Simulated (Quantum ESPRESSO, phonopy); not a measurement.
## ZnS: zero-point energy against volume, fitted and tested on a withheld row

The database entry behind the starting cell differs from later determinations by our own check (about 0.1 % short), so it need not match the best structure at ambient conditions.

System: ZnS, 1 Zn and 1 S in the cell, space group F-43m. From the study “Grüneisen parameters and expansion of ZnS (F-43m)”.

Method: DFT PBE, scalar-relativistic, plane waves, GBRV ultrasoft pseudopotentials (Quantum ESPRESSO 7.5). Settings shared by all rows: cutoff 45 Ry. The q-mesh is coarse, and the expansion can converge slowly with it. The printed pressures lie 0.31 GPa below −dE/dV of the same runs on average, in a series that spans 5.9 GPa: energy and stress disagree, as they do when the basis is incomplete, so the pressures are not converged.

Results; the value marked ? is withheld:

| volume (Å³/atom) | zero-point energy (meV/atom) |
| --- | --- |
| 19.511 | 39.325 |
| 19.813 | 38.595 |
| 20.114 | 37.880 |
| 20.416 | 37.170 |
| 20.718 | 36.455 |
| 21.02 | 35.770 |
| 21.321 | ? |

**Question.** Choose a law, fit it, and give the withheld zero-point energy (volume = 21.321 Å³/atom).

**Law.** The zero-point energy is half the sum of ħω, so with a mean Grüneisen parameter its logarithm is a straight line in u = ln(V/20.416). In symbols, ln E_zp = c0 + c1 u, with zero-point energy in meV/atom.

**Fit.** Least squares on 6 rows: the means are -0.00773083 for u and 3.62468 for ln E_zp; the sums about the means are Sxx = 0.00388371 and Sxy = -0.00494458. So c1 = Sxy/Sxx = -1.27316 and c0 = 3.62468 − c1 × (-0.00773083) = 3.61484.

| volume (Å³/atom) | u | ln E_zp | computed | fit | computed − fit |
| --- | --- | --- | --- | --- | --- |
| 19.511 | -0.04534 | 3.6719 | 39.325 | 39.3527 | -0.0277 |
| 19.813 | -0.029981 | 3.6531 | 38.595 | 38.5907 | 0.0043 |
| 20.114 | -0.014903 | 3.6344 | 37.880 | 37.8569 | 0.0231 |
| 20.416 | 0 | 3.6155 | 37.170 | 37.1454 | 0.0246 |
| 20.718 | 0.014684 | 3.5961 | 36.455 | 36.4574 | -0.0024 |
| 21.02 | 0.029155 | 3.5771 | 35.770 | 35.7919 | -0.0219 |

The slope gives a mean γ = −c1 = 1.27, weighted by frequency.

**Prediction.** At volume = 21.321 Å³/atom, u = 0.043374, the fit gives ln E_zp = 3.5596, so the law predicts 35.1498 meV/atom. The computed value is 35.095 meV/atom, 0.0548 below the prediction (0.2 % of it). The row lies beyond the fitted rows, so this is an extrapolation.

Measured cost of this study's runs, whether or not they are used above (PBE, ZnS, cutoff 45 Ry), on shared hosts:

| program | run | atoms | k-mesh | supercell | hardware | runs | wall time |
| --- | --- | --- | --- | --- | --- | --- | --- |
| Quantum ESPRESSO's pw.x | SCF | 2 | 6×6×6 | – | 8 MPI ranks of Arm Neoverse V1 | 1 | 2.1 s |
| Quantum ESPRESSO's pw.x | cell relaxation | 2 | 10×10×10 | – | 8 MPI ranks of Arm Neoverse V1 | 1 | 14 s |
| Quantum ESPRESSO's pw.x | SCF | 2 | 12×12×12 | – | 8 MPI ranks of Arm Neoverse V1 | 7 | 5 to 5.6 s each |
| Quantum ESPRESSO's ph.x | phonons by linear response | 2 | 12×12×12 | – | 8 MPI ranks of Arm Neoverse V1 | 7 | 1.9 to 2 min each |
| Quantum ESPRESSO's pw.x | SCF | 16 in the unit cell | 3×3×3 | 2×2×2 | 4 MPI ranks of Arm Neoverse V1 | 8 | 3.2 to 3.5 min each |

Each time is that of one step. Some steps read the files of earlier runs, which need not all be listed here.

[Hosts, paths, dates, database ids (printed as entryN), source tags and the programs' standing remarks are cut or masked in the printed files.]

[A step with changed settings may run another functional than the one named; its input shows which.]
